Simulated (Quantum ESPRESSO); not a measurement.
Consider Cu2S (Fm-3m).

```
CELL_PARAMETERS angstrom
0.00000 2.77648 2.77648
2.77648 0.00000 2.77648
2.77648 2.77648 0.00000
ATOMIC_POSITIONS crystal
Cu 0.25000 0.25000 0.25000
Cu 0.75000 0.75000 0.75000
S 0.00000 0.00000 0.00000
```

Absorber: atom 3, with 8 Cu at 2.40 Å (cubic, site symmetry m-3m). Method: Quantum ESPRESSO XSpectra, LDA, excited-electron core hole (neutral cell), 12-atom cell with 5.6 Å between holes, 6×6×6 k points, dipole transitions, Lorentzian half width 0.3 eV up to 4 eV, rising linearly to 2.5 eV at 25 eV.

Q: Where do the maxima of the S K edge fall?

Main maxima up to 24 eV above the zero (height): 3.1 eV (2.54) and 13.1 eV (0.98). A K edge sees empty p states on the absorber. The total-energy difference is 2475.64 eV. One term is added: -16.82 eV, since the hole is spin-paired here and a spin-polarised one costs that much less in the free atom (computed apart). The photon energy is then 2458.82 eV. The functional leaves an error in such absolute values: in the free atom LDA prices this hole 9.1 eV below PBE (computed apart), and PBE is itself good to a few eV.

The S K spectrum (energy from the energy zero of the input (xe0, at the border of filled and empty states); intensity scaled to a mean of 1 over the first 20 eV; the points at xe0, where the cut of filled states can leave a spike, are interpolated):

```
E (eV)  intensity
 -2.00       0.05
 -1.25       0.08
 -0.50       0.15
  0.25       0.55
  1.00       0.92
  1.75       1.16
  2.50       1.73
  3.25       2.36
  4.00       1.88
  4.75       1.68
  5.50       1.48
  6.25       0.99
  7.00       0.88
  7.75       0.75
  8.50       0.69
  9.25       0.67
 10.00       0.71
 10.75       0.82
 11.50       0.92
 12.25       0.96
 13.00       0.98
 13.75       0.95
 14.50       0.86
 15.25       0.76
 16.00       0.70
 16.75       0.68
 17.50       0.67
 18.25       0.66
 19.00       0.67
 19.75       0.67
 20.50       0.69
 21.25       0.71
 22.00       0.74
 22.75       0.80
 23.50       0.85
 24.25       0.89
 25.00       0.90
 25.75       0.89
 26.50       0.86
 27.25       0.84
 28.00       0.82
 28.75       0.81
 29.50       0.81
 30.25       0.82
 31.00       0.82
 31.75       0.82
```

The unit cell's mesh shows no gap over 0.35 eV. That is right for a metallic compound; for a small-gap or correlated insulator it would be the fault of the functional or of the assumed magnetic order, and the hole would be screened too well. The holes are only 5.6 Å apart, so the shape is probably not converged with cell size; no larger cell was run here. The structure is a computed Materials Project entry and may be a hypothetical form.

Run times and hardware (LDA, Cu2S, cutoff 46 Ry), on shared hosts:

| program | run | atoms | k-mesh | core hole | hardware | wall time |
| --- | --- | --- | --- | --- | --- | --- |
| Quantum ESPRESSO's pw.x | SCF | 3 | 8×8×8 | – | 4 MPI ranks of Intel Xeon 6975P-C (Granite Rapids) | 4.1 s |
| Quantum ESPRESSO's pw.x | SCF | 12 | 5×5×5 | XCH | 4 MPI ranks of Intel Xeon 6975P-C (Granite Rapids) | 19 s |
| Quantum ESPRESSO's xspectra.x | a stored spectrum broadened anew | 12 | 6×6×6 | XCH | 1 thread of Intel Xeon 6975P-C (Granite Rapids) | 2.6 s |

Each time is that of one step. Some steps read the files of earlier runs, which need not all be listed here.

[Banner, clock and machine lines of the logs are left out without a mark of their own.]

[Logs are printed without paths, hosts, clocks, repeated set-up lines and the standing remarks that a program may print on its own settings, such as how far it seeks lower states.]

[Hosts, paths, dates, database ids (printed as entryN), source tags and the programs' standing remarks are cut or masked in the printed files.]

[Lists of maxima count a maximum above −3 eV only where it reaches 4 % of the highest in the window and stands out from its surroundings by 2 % of it (1.5 % where it reaches 55 %); shoulders and weaker maxima are passed over, and of the rest the first, up to two pre-edge ones and the few strongest are named.]

[This study's Quantum ESPRESSO runs used version 7.5.]
